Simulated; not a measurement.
# Charge state 0 of V_Al in AlP (F-43m)

Aim: the structure, spin and electronic states of V_Al in AlP (F-43m) with charge 0. The model is a cell of 64 host atoms with 1 Al taken out.

Calculated with an electronic-structure code; plane-wave PAW DFT, PBE; relaxation and single points of a defect supercell.

This is a report of a sequence of runs, with most program output left out.

### Step 1. Starting point

The cell holds 63 atoms: 31 Al and 32 P. Cell: a = 11.014 Å, b = 11.014 Å, c = 11.014 Å, α = 90.0°, β = 90.0°, γ = 90.0°. It derives from AlP (space group F-43m). Nearest the centre at fractional (0.500, 0.500, 0.500): P53 at 2.38 Å, P31 at 2.38 Å, P46 at 2.38 Å, P8 at 2.38 Å, Al28 at 3.89 Å, Al27 at 3.89 Å, Al58 at 3.89 Å, Al19 at 3.89 Å.

Coordinates:

```xyz
63
Lattice="11.0141 0.0000 0.0000 0.0000 0.0000 -11.0141 0.0000 11.0141 0.0000" Properties=species:S:1:pos:R:3 pbc="T T T"
Al    0.0000    0.0000    0.0000
Al    0.0000    2.7535   -2.7535
Al    2.7535    2.7535    0.0000
Al    2.7535    0.0000   -2.7535
P     1.3768    4.1303   -1.3768
P     1.3768    1.3768   -4.1303
P     4.1303    1.3768   -1.3768
P     4.1303    4.1303   -4.1303
Al    0.0000    5.5071    0.0000
Al    0.0000    8.2606   -2.7535
Al    2.7535    8.2606    0.0000
Al    2.7535    5.5071   -2.7535
P     1.3768    9.6374   -1.3768
P     1.3768    6.8838   -4.1303
P     4.1303    6.8838   -1.3768
P     4.1303    9.6374   -4.1303
Al    0.0000    0.0000   -5.5071
Al    0.0000    2.7535   -8.2606
Al    2.7535    2.7535   -5.5071
Al    2.7535    0.0000   -8.2606
P     1.3768    4.1303   -6.8838
P     1.3768    1.3768   -9.6374
P     4.1303    1.3768   -6.8838
P     4.1303    4.1303   -9.6374
Al    0.0000    5.5071   -5.5071
Al    0.0000    8.2606   -8.2606
Al    2.7535    8.2606   -5.5071
Al    2.7535    5.5071   -8.2606
P     1.3768    9.6374   -6.8838
P     1.3768    6.8838   -9.6374
P     4.1303    6.8838   -6.8838
P     4.1303    9.6374   -9.6374
Al    5.5071    0.0000    0.0000
Al    5.5071    2.7535   -2.7535
Al    8.2606    2.7535    0.0000
Al    8.2606    0.0000   -2.7535
P     6.8838    4.1303   -1.3768
P     6.8838    1.3768   -4.1303
P     9.6374    1.3768   -1.3768
P     9.6374    4.1303   -4.1303
Al    5.5071    5.5071    0.0000
Al    5.5071    8.2606   -2.7535
Al    8.2606    8.2606    0.0000
Al    8.2606    5.5071   -2.7535
P     6.8838    9.6374   -1.3768
P     6.8838    6.8838   -4.1303
P     9.6374    6.8838   -1.3768
P     9.6374    9.6374   -4.1303
Al    5.5071    0.0000   -5.5071
Al    5.5071    2.7535   -8.2606
Al    8.2606    2.7535   -5.5071
Al    8.2606    0.0000   -8.2606
P     6.8838    4.1303   -6.8838
P     6.8838    1.3768   -9.6374
P     9.6374    1.3768   -6.8838
P     9.6374    4.1303   -9.6374
Al    5.5071    8.2606   -8.2606
Al    8.2606    8.2606   -5.5071
Al    8.2606    5.5071   -8.2606
P     6.8838    9.6374   -6.8838
P     6.8838    6.8838   -9.6374
P     9.6374    6.8838   -6.8838
P     9.6374    9.6374   -9.6374
```

The host's dielectric constants go in as inputs: 8.12 for the electrons alone, 10.38 with the ions, from a response run on this crystal (DFPT, PBE) at that run's own cell.

The cell's shortest repeat is 11.0 Å.

Spin is on, and the cell's moment is fixed at 3 μB.

### Step 2. Relaxing the atoms, PBE

Each atom starts 0.05 Å or so off its site in a random direction: a symmetric start keeps its symmetry, and would miss off-centre moves and Jahn–Teller distortions. Forces are taken at the zone centre alone. The moment is locked at 3 μB to get this spin state; other moments, where tried, are runs of their own.

The input, q0_M3.relax_smeared/input.yaml:

```yaml
crystal:
  lattice:
    - [5.50705914, 0.0, 0.0]
    - [0.0, 0.0, -5.50705914]
    - [0.0, 5.50705914, 0.0]
  atoms:
    - { symbol: Al, position: [0.0, 0.0, 0.0] }
    - { symbol: Al, position: [0.0, 0.5, 0.5] }
    - { symbol: Al, position: [0.5, 0.0, 0.5] }
    - { symbol: Al, position: [0.5, 0.5, 0.0] }
    - { symbol: P, position: [0.25, 0.25, 0.75] }
    - { symbol: P, position: [0.25, 0.75, 0.25] }
    - { symbol: P, position: [0.75, 0.25, 0.25] }
    - { symbol: P, position: [0.75, 0.75, 0.75] }
  supercell: [2, 2, 2]
  defects: [{ vacancy: 56 }]
basis:
  ecutwfc: 420
  xc_grid: 2
hamiltonian:
  xc: pbe
kpoints:
  mp_grid: { grid: [1, 1, 1] }
magnetization:
  spin_polarized: true
  initial_magnetization: 3
  spin_locking: { lock_magnetization: hard }
scf:
  occupations: { method: fermi_dirac, width: 0.01 }
  max_iter: 60
output:
  forces: true
  charged_corrections: { epsilon: 8.12, static_epsilon: 10.38 }
relax:
  f_tol: 0.01
  max_steps: 80
  random_displacement: { amplitude: 0.05, seed: 2784 }
checkpoint:
  write: "../q0_M3.relax_smeared.run"
  compress: false
  write_wavefunctions: true
  write_every: 100000
```

Run with:

```bash
dft run input.yaml --threads 4 --pin off --max-ram 9420MiB --backend cpu --events-out ev --progress --plain --runs-dir out
```

Run time: 46 s. Hardware: 4 threads of Arm Neoverse V2, shared host; peak memory 1.7 GiB.

Step by step:

| step | energy less that of the first step (eV) | largest force component (eV/Å) |
| --- | --- | --- |
| 1 | 0.0000 | 0.9263 |
| 2 | -0.6920 | 0.3093 |
| 3 | -0.7634 | 0.0583 |
| 4 | -0.7709 | 0.0162 |
| 5 | -0.7711 | 0.0008 |

The atoms that moved most (Å, from the sites as typed, ahead of the random displacement, the mean shift of all atoms taken out):

| atom | dx | dy | dz | length |
| --- | --- | --- | --- | --- |
| P31 | -0.033 | 0.033 | -0.033 | 0.057 |
| P8 | -0.033 | -0.033 | 0.033 | 0.057 |
| P53 | 0.033 | -0.033 | -0.033 | 0.057 |
| P46 | 0.033 | 0.033 | 0.033 | 0.057 |
| Al44 | -0.008 | -0.009 | -0.008 | 0.014 |
| Al19 | 0.008 | 0.008 | -0.009 | 0.014 |
| Al58 | -0.008 | -0.008 | -0.008 | 0.014 |
| Al50 | -0.009 | 0.008 | 0.008 | 0.014 |

The largest force component ends at 0.0008 eV/Å, within the tolerance of 0.01 eV/Å. The energy fell by 0.77 eV, counted from the randomly displaced start.

The atoms nearest to the centre after the run:

| atom | distance (Å) |
| --- | --- |
| P8 | 2.436 |
| P53 | 2.441 |
| P46 | 2.444 |
| P31 | 2.446 |
| Al34 | 3.876 |
| Al19 | 3.877 |
| Al12 | 3.879 |
| Al51 | 3.880 |
| Al50 | 3.880 |
| Al44 | 3.882 |
| Al28 | 3.883 |
| Al42 | 3.885 |
| Al27 | 3.886 |
| Al59 | 3.886 |
| Al58 | 3.888 |
| Al57 | 3.889 |

### Step 3. Single point on the relaxed structure

The relaxed structure is kept and the sampling changed to a 2×2×2 shifted mesh. This run also reports how far each state near the gap is spread, and the spin density at the nuclei.

The sampling is now a 2×2×2 shifted mesh.

The input, q0_M3.point/input.yaml:

```yaml
crystal:
  checkpoint: "../q0_M3.relax_smeared.run"
  host: checkpoint
basis:
  ecutwfc: 420
  xc_grid: 2
hamiltonian:
  xc: pbe
kpoints:
  mp_grid: { grid: [2, 2, 2], shift: [0.5, 0.5, 0.5] }
magnetization:
  spin_polarized: true
  initial_magnetization: 3
  spin_locking: { lock_magnetization: hard }
scf:
  occupations: { method: fermi_dirac, width: 0.01 }
  max_iter: 60
output:
  forces: true
  eigenvalues: true
  charged_corrections:
    epsilon: 8.12
    static_epsilon: 10.38
    defect_position: [0.5, 0.5, 0.5]
  eigenstates: { localisation: true }
  populations: true
  efg: {}
  band_densities: [{ bands: [v1, v1] }, { bands: [c1, c1] }]
  write_density: true
  write_potential: true
  volumetric_format: npy
  elf: true
checkpoint:
  read: "../q0_M3.relax_smeared.run"
  write: "../q0_M3.point.run"
  compress: false
  write_wavefunctions: false
  write_every: 100000
```

Run time: 1.8 min. Hardware: 4 threads; peak memory 4.8 GiB.

Under PBE at a 2×2×2 shifted mesh the largest force component on this structure is 0.07 eV/Å.

States next to the filling edge at the first k-point, on the run's own zero (eigenstates.tsv). The participation number counts the atoms that a state is spread over, of 63; bands count from 0.

| spin | band | energy (eV) | occupation | participation | largest share on | share |
| --- | --- | --- | --- | --- | --- | --- |
| down | 119 | 4.123 | 1.00 | 37.0 | P22 | 0.07 |
| down | 120 | 4.123 | 1.00 | 37.0 | P39 | 0.07 |
| down | 121 | 4.172 | 1.00 | 13.0 | P46 | 0.15 |
| down | 122 | 4.205 | 1.00 | 44.9 | P29 | 0.03 |
| down | 123 | 4.428 | 1.00 | 43.8 | P62 | 0.04 |
| down | 124 | 4.428 | 1.00 | 43.8 | P61 | 0.04 |
| down | 125 | 4.929 | 0.00 | 3.5 | P8 | 0.52 |
| down | 126 | 5.242 | 0.00 | 5.7 | P46 | 0.36 |
| down | 127 | 5.242 | 0.00 | 5.7 | P31 | 0.36 |
| down | 128 | 6.798 | 0.00 | 59.2 | Al2 | 0.03 |
| down | 129 | 6.798 | 0.00 | 59.2 | Al3 | 0.02 |
| up | 122 | 4.178 | 1.00 | 44.8 | P29 | 0.03 |
| up | 123 | 4.244 | 1.00 | 4.4 | P8 | 0.46 |
| up | 124 | 4.345 | 1.00 | 36.8 | P31 | 0.07 |
| up | 125 | 4.345 | 1.00 | 36.8 | P46 | 0.07 |
| up | 126 | 4.647 | 1.00 | 12.9 | P53 | 0.20 |
| up | 127 | 4.647 | 1.00 | 12.9 | P31 | 0.23 |
| up | 128 | 6.781 | 0.00 | 59.4 | Al2 | 0.03 |
| up | 129 | 6.781 | 0.00 | 59.4 | Al3 | 0.02 |
| up | 130 | 6.795 | 0.00 | 59.3 | Al1 | 0.03 |
| up | 131 | 7.457 | 0.00 | 57.2 | Al43 | 0.02 |
| up | 132 | 7.459 | 0.00 | 58.1 | Al41 | 0.03 |

Under PBE at the first k-point of a 2×2×2 shifted mesh, the highest filled state is spin up, spread over 13 of 63 atoms, and the lowest empty one, 0.28 eV above it, is spin down, spread over 4 of 63 atoms.

Löwdin populations of the atoms near the centre, and their excess over far atoms of the same element, which can also hold differences between inequivalent host sites (the log counts sites from 0):

| atom | distance from the centre (Å) | electrons | excess |
| --- | --- | --- | --- |
| P8 | 2.44 | 5.233 | -0.095 |
| P53 | 2.44 | 5.233 | -0.095 |
| P46 | 2.44 | 5.233 | -0.095 |
| P31 | 2.45 | 5.233 | -0.095 |
| Al34 | 3.88 | 2.614 | 0.008 |
| Al19 | 3.88 | 2.614 | 0.008 |
| Al12 | 3.88 | 2.614 | 0.008 |
| Al51 | 3.88 | 2.614 | 0.008 |

The largest moments in the atoms' spheres: P8 0.27, P31 0.27, P53 0.27, P46 0.27, P30 0.03, P6 0.03 μB.

Contact couplings A = (2/3) μ0 ge μB gN μN ρs / (2S h), for each element's most abundant magnetic isotope:

| atom | isotope | distance from the centre (Å) | contact spin density (e/Å³) | A (MHz) |
| --- | --- | --- | --- | --- |
| P46 | 31P | 2.44 | 1.06 | 94.4 |
| P53 | 31P | 2.44 | 1.05 | 94.3 |
| P8 | 31P | 2.44 | 1.05 | 94.2 |
| P31 | 31P | 2.45 | 1.05 | 94.2 |
| P6 | 31P | 6.00 | 0.107 | 9.6 |
| P30 | 31P | 6.00 | 0.107 | 9.6 |
| P54 | 31P | 6.00 | 0.107 | 9.6 |
| P5 | 31P | 6.00 | 0.107 | 9.6 |
| P29 | 31P | 6.01 | 0.107 | 9.6 |
| P7 | 31P | 6.00 | 0.107 | 9.6 |

Spin density in the ac plane at fractional y = 0.500, through the centre, with atoms of Al within 0.45 Å of it.

Ten even steps from '_' (-0.28 × 1e-2 e/Å³) to '@' (2.20 × 1e-2 e/Å³), each cell a mean:
```
..............................................................
..............................................................
..............................................................
........::::::..................................::::::........
........::::::....................................::::........
....................______..........________..................
................________..............________................
..............________::----::::::------..______..............
..............______::**%%##==----**%%##==..____..............
..............__....==%%@@%%++----**@@@@**--..__..............
....................--++**++--::::==****==::..................
....................::----::..__..::------::..................
....................--====--::....::====--::..................
..................::==##%%**==::--++##%%++--..................
..............____..==%%@@%%++--==**@@@@**::..__..............
..............______..==**++==::--==**++--______..............
................______..::::::....::::..________..............
..................________............________................
..........::..................................................
........::::::..................................::::::::......
..........::::....................................::::........
..............................................................
..............................................................
..............................................................
```
Columns run along a (11.0 Å), rows up along c (11.0 Å). Atoms in or near the plane, at fractional coordinates: Al at (0.00, 0.00), Al at (0.25, 0.25), Al at (0.00, 0.50), Al at (0.25, 0.75), Al at (0.50, 0.00), Al at (0.75, 0.25), Al at (0.75, 0.75).

Electrostatic potential energy in the ac plane at fractional y = 0.500, through the centre, with atoms of Al within 0.45 Å of it. With pseudopotentials it is smooth inside the atoms' cores, unlike the true potential.

Ten even steps from '_' (-12 eV) to '@' (10 eV), each cell a mean:
```
--__..**%%@@@@@@@@@@@@%%**::__--::__==##@@@@@@@@@@@@@@%%==__..
..::++##%%@@@@@@@@@@@@%%##++::....==**%%%%@@@@@@@@@@@@%%##==..
####%%%%%%%%%%%%%%%%%%%%%%%%########%%%%%%%%%%%%%%%%%%%%%%####
@@@@@@%%%%##**====**##%%%%@@@@@@@@@@%%%%%%##++==++##%%%%%%@@@@
@@@@@@%%%%++..______==##%%@@@@@@@@@@@@%%**::______::**%%@@@@@@
@@@@@@%%##::__====__::##%%@@@@@@@@@@@@%%++__::++::__++%%@@@@@@
@@@@@@%%##--__::::__--##%%@@@@@@@@@@@@%%**__..--..__++%%@@@@@@
@@@@@@%%%%**--....--**%%@@@@@@@@@@@@@@%%##==::....==##%%@@@@@@
%%%%%%%%%%%%########%%%%@@@@@@@@@@@@@@%%%%%%######%%%%%%%%%%%%
==++##%%%%%%@@@@@@@@@@@@@@@@@@@@@@@@@@@@@@@@@@@@@@@@%%%%##**++
____--##%%@@@@@@@@@@@@@@@@@@@@@@@@@@@@@@@@@@@@@@@@@@@@%%**::__
++....**%%@@@@@@@@@@@@@@@@@@@@@@@@@@@@@@@@@@@@@@@@@@@@##==__--
--__..**%%@@@@@@@@@@@@@@@@@@@@@@@@@@@@@@@@@@@@@@@@@@@@%%==__..
..::++##%%@@@@@@@@@@@@@@@@@@@@@@@@@@@@@@@@@@@@@@@@@@@@%%##==..
####%%%%%%%%%%%%%%%%%%@@@@@@@@@@@@@@@@@@@@%%%%%%%%%%%%%%%%####
@@@@@@%%%%##**====**##%%@@@@@@@@@@@@@@%%%%##++==++**%%%%%%@@@@
@@@@@@%%%%++..______==##@@@@@@@@@@@@@@%%**::______::**%%@@@@@@
@@@@@@%%##::__====__::##%%@@@@@@@@@@@@%%++__::++::__++%%@@@@@@
@@@@@@%%##--__::::__--##%%@@@@@@@@@@@@%%**__..--..__++%%@@@@@@
@@@@@@%%%%**--....--**%%%%@@@@@@@@@@@@%%##++::..::++##%%@@@@@@
%%%%%%%%%%%%########%%%%%%%%%%%%%%%%%%%%%%%%######%%%%%%%%%%%%
==++##%%%%%%@@@@@@@@@@%%%%##++==++**##%%%%@@@@@@@@@@%%%%##**++
____--##%%@@@@@@@@@@@@%%##==______..++%%@@@@@@@@@@@@@@%%**::__
++....**%%@@@@@@@@@@@@%%**....++--__--##@@@@@@@@@@@@@@##==__--
```
Columns run along a (11.0 Å; values clipped at the 3rd and 97th percentile), rows up along c (11.0 Å). Atoms in or near the plane, at fractional coordinates: Al at (0.00, 0.00), Al at (0.25, 0.25), Al at (0.00, 0.50), Al at (0.25, 0.75), Al at (0.50, 0.00), Al at (0.75, 0.25), Al at (0.75, 0.75).

(Part 1 of 2 ends here.)

[Logs are printed without paths, hosts, clocks, repeated set-up lines and the standing remarks that a program may print on its own settings, such as how far it seeks lower states.]

[Hosts, paths, dates, database ids (printed as entryN), source tags and the programs' standing remarks are cut or masked in the printed files.]

[A defect's name tells the site on which it was built; relaxed atoms can leave that site.]

[For some hosts the program warned that the k-mesh of the response run may be too coarse for force constants and the static dielectric constant; such warnings are not shown here.]
